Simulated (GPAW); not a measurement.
# ZnS (Wurtzite-2H): optical spectrum from first principles, part 2 of 2

Wanted: where ZnS (Wurtzite-2H) starts to absorb, how strongly, and its refractive index. The cell comes from an older database entry, whose edges can differ from later determinations, mostly by under a per cent.

GPAW 26.7.0; DFT, PBE, plane-wave PAW (GPAW data sets), scalar-relativistic, RPA, optical limit.

So far. Step 2 (Ground state): There is a gap, 2.24 eV on this mesh (points off the mesh can give less), so no carriers' term is needed.

The database entry behind the starting cell differs from later determinations by our own check (about 0.4 % short), so it need not match the best structure at ambient conditions.

## (4) Dielectric function, RPA (continued)

The Im ε has structure finer than the step of the table below, so its rows give means over 2 eV, whole bins alone (the curve runs from 0 to 36 eV). Peaks (eV: height): E ∥ x 5.8: 8.48; E ∥ z 5.3: 9.69, 6.9: 6.97.

Values under the direct gap are tails of Lorentzian lines. Table of Im ε by photon energy; means over each step:

```csv
photon energy (eV),E ∥ x,E ∥ z
2,0.413,0.489
4,3.18,3.51
6,7.44,7.38
8,5.19,4.96
10,2.96,2.82
12,1.71,1.64
14,0.952,0.969
16,0.569,0.656
18,0.467,0.450
20,0.399,0.403
22,0.302,0.303
24,0.245,0.240
26,0.194,0.214
28,0.177,0.193
30,0.145,0.146
32,0.115,0.116
34,0.0804,0.0858
```

The Re ε by photon energy:

| photon energy (eV) | E ∥ x | E ∥ z |
| --- | --- | --- |
| 0 | 5.50 | 5.58 |
| 2 | 6.27 | 6.43 |
| 4 | 7.84 | 8.15 |
| 6 | 2.36 | 0.769 |
| 8 | -0.267 | -0.353 |
| 10 | -0.751 | -0.419 |
| 12 | -0.894 | -0.749 |
| 14 | -0.462 | -0.343 |
| 16 | -0.0729 | -0.119 |
| 18 | 0.227 | 0.197 |
| 20 | 0.302 | 0.303 |
| 22 | 0.422 | 0.431 |
| 24 | 0.480 | 0.493 |
| 26 | 0.555 | 0.552 |
| 28 | 0.602 | 0.594 |
| 30 | 0.640 | 0.631 |
| 32 | 0.662 | 0.670 |
| 34 | 0.698 | 0.704 |
| 36 | 0.745 | 0.744 |

The refractive index n and extinction k by photon energy:

| photon energy (eV) | n, E ∥ x | k, E ∥ x | n, E ∥ z | k, E ∥ z |
| --- | --- | --- | --- | --- |
| 0.0 | 2.35 | 0 | 2.36 | 0 |
| 2.5 | 2.59 | 0.113 | 2.63 | 0.149 |
| 5.0 | 3.01 | 1.06 | 3.02 | 1.34 |
| 7.5 | 1.69 | 1.74 | 1.62 | 1.75 |
| 10.0 | 1.11 | 1.40 | 1.11 | 1.28 |
| 12.5 | 0.646 | 1.10 | 0.669 | 1.09 |
| 15.0 | 0.502 | 0.736 | 0.579 | 0.705 |
| 17.5 | 0.576 | 0.416 | 0.539 | 0.435 |
| 20.0 | 0.631 | 0.311 | 0.642 | 0.330 |
| 22.5 | 0.692 | 0.220 | 0.694 | 0.213 |
| 25.0 | 0.733 | 0.150 | 0.758 | 0.149 |
| 27.5 | 0.777 | 0.120 | 0.785 | 0.131 |
| 30.0 | 0.805 | 0.0909 | 0.799 | 0.0902 |
| 32.5 | 0.822 | 0.0643 | 0.824 | 0.0660 |
| 35.0 | 0.852 | 0.0392 | 0.853 | 0.0441 |

Values under the direct gap are tails of Lorentzian lines. Im ε, E ∥ x against photon energy; read off at these points:

| photon energy (eV) | without local fields | with local fields |
| --- | --- | --- |
| 0.0 | 0 | 0 |
| 1.0 | 0.0741 | 0.0658 |
| 2.0 | 0.290 | 0.272 |
| 3.0 | 1.15 | 1.10 |
| 4.0 | 3.15 | 2.91 |
| 5.0 | 7.47 | 6.36 |
| 5.8 | 10.3 | 8.45 |
| 6.0 | 9.28 | 7.65 |
| 6.9 | 9.73 | 6.91 |
| 7.0 | 9.51 | 6.87 |
| 8.0 | 6.43 | 4.94 |
| 9.0 | 3.98 | 3.80 |
| 10.0 | 3.26 | 3.11 |
| 11.0 | 2.08 | 2.34 |
| 12.0 | 1.37 | 1.64 |
| 13.0 | 1.11 | 1.26 |
| 14.0 | 0.730 | 0.840 |
| 15.0 | 0.626 | 0.740 |
| 16.0 | 0.482 | 0.532 |
| 17.0 | 0.456 | 0.482 |
| 18.0 | 0.375 | 0.448 |
| 19.0 | 0.354 | 0.457 |
| 20.0 | 0.281 | 0.392 |
| 21.0 | 0.225 | 0.337 |
| 22.0 | 0.211 | 0.293 |
| 23.0 | 0.180 | 0.278 |
| 24.0 | 0.135 | 0.241 |
| 25.0 | 0.118 | 0.219 |
| 26.0 | 0.102 | 0.185 |
| 27.0 | 0.101 | 0.189 |
| 28.0 | 0.0905 | 0.172 |
| 29.0 | 0.0784 | 0.166 |
| 30.0 | 0.0768 | 0.146 |
| 31.0 | 0.0774 | 0.132 |
| 32.0 | 0.0683 | 0.113 |
| 33.0 | 0.0625 | 0.0965 |
| 34.0 | 0.0560 | 0.0801 |
| 35.0 | 0.0522 | 0.0669 |
| 36.0 | 0.0597 | 0.0700 |

The reflectivity at normal incidence by photon energy; read off at these points:

```csv
photon energy (eV),E ∥ x (%),E ∥ z (%)
0.0,16.2,16.4
1.0,16.6,16.9
2.0,18.5,18.9
3.0,20.8,20.6
4.0,24.4,24.6
5.0,30.0,32.8
5.8,33.6,35.8
5.9,33.8,35.4
6.0,32.8,33.4
7.0,33.5,33.5
8.0,32.1,31.4
9.0,35.7,35.0
10.0,31.0,27.2
11.0,33.5,32.1
11.6,35.2,32.8
12.0,34.5,32.4
13.0,31.0,31.7
13.9,33.6,26.5
14.0,32.5,26.6
15.0,28.2,22.5
16.0,22.9,23.0
17.0,15.1,16.1
18.0,10.9,12.0
19.0,9.39,8.35
20.0,8.43,8.47
21.0,7.15,6.68
22.0,5.05,4.91
23.0,4.47,4.48
24.0,3.75,3.50
25.0,3.10,2.60
26.0,2.43,2.54
27.0,2.01,1.97
28.0,1.84,1.97
29.0,1.69,1.82
30.0,1.42,1.49
31.0,1.29,1.26
32.0,1.16,1.11
33.0,1.01,0.993
34.0,0.857,0.827
35.0,0.681,0.684
36.0,0.578,0.590
```

At chosen wavelengths:

| wavelength (nm) | n x | k x | R (%) x | 1/α x | n z | k z | R (%) z | 1/α z |
| --- | --- | --- | --- | --- | --- | --- | --- | --- |
| 1550 | 2.37 | 0.011 | 16.5 | 12 µm | 2.38 | 0.011 | 16.7 | 11 µm |
| 800 | 2.43 | 0.026 | 17.4 | 2.4 µm | 2.45 | 0.029 | 17.7 | 2.2 µm |
| 633 | 2.50 | 0.050 | 18.3 | 1.0 µm | 2.53 | 0.057 | 18.8 | 888 nm |
| 405 | 2.68 | 0.225 | 21.2 | 143 nm | 2.68 | 0.194 | 21.0 | 166 nm |
| 365 | 2.70 | 0.284 | 21.6 | 102 nm | 2.74 | 0.338 | 22.2 | 86 nm |
| 308 | 2.85 | 0.512 | 24.4 | 48 nm | 2.90 | 0.451 | 24.7 | 54 nm |
| 193 | 2.20 | 1.626 | 31.7 | 9.4 nm | 2.02 | 1.387 | 26.8 | 11 nm |

Below the direct gap, k and the depth come from the tails of the Lorentzian lines, not from transitions.

Rows near the edge hang on the gap, which this functional as a rule makes too small, and phonon-assisted absorption is left out.

At 1064 nm the birefringence n(z) − n(x) is +0.020: the crystal is uniaxial positive at this level.

## (5) What came out

```json
{
 "electronic dielectric constant ε∞, mean over x, y and z (by symmetry where fewer were run) (RPA)": "5.53",
 "main peak of Im epsilon, first axis": "5.81 eV",
 "centre of weight of the strongest loss peak in the window, first axis": "18.1 eV"
}
```

What this shows: At this level (PBE, RPA) ZnS has a mean ε∞ = 5.53 and n = 2.37 at 1550 nm (E ∥ x), and Im ε peaks at 5.8 eV (E ∥ x). On the mesh the gap is 2.24 eV and the least direct gap 2.24 eV. Local fields change the static value along x from 6.19 to 5.50 (-11 %). Distinct maxima of Im ε, read by a parabola through the highest points, lie at 5.29 eV (8.5) and 5.81 eV (8.5) for E ∥ x. The static values by axis are 5.50 (x), 5.58 (z). At 1064 nm the birefringence n(z) − n(x) is +0.020: the crystal is uniaxial positive at this level. Excitons and phonon-assisted transitions are missing; PBE gaps are as a rule too small, which pulls the onset down and ε∞ up. The sum runs over mesh points, so small or evenly spaced maxima can still be ripples of the mesh. In this version of GPAW the matrix elements of the optical limit are incomplete, which can lower ε − 1 by up to a tenth where first-row anions or d states rule, and shift it by more in d metals.

Measured cost of the runs behind these results (GPAW, PBE, ZnS, 4 atoms, cutoff 500 eV), all on 1 thread of Arm Neoverse V1, shared host:

| run | k-mesh | local-field cutoff | wall time |
| --- | --- | --- | --- |
| SCF | 9×9×5 | – | 43 s |
| states at fixed density | 12×12×6 | – | 10 min |
| dielectric function | 12×12×6 | 60 eV | 64 s |

Each time is that of one step. Some steps read the files of earlier runs, which need not all be listed here.

[Machine, clock and banner lines and Python warnings are left out of the logs.]

[Logs are printed without paths, hosts, clocks, repeated set-up lines and the standing remarks that a program may print on its own settings, such as how far it seeks lower states.]

[Hosts, paths, dates, database ids (printed as entryN), source tags and the programs' standing remarks are cut or masked in the printed files.]
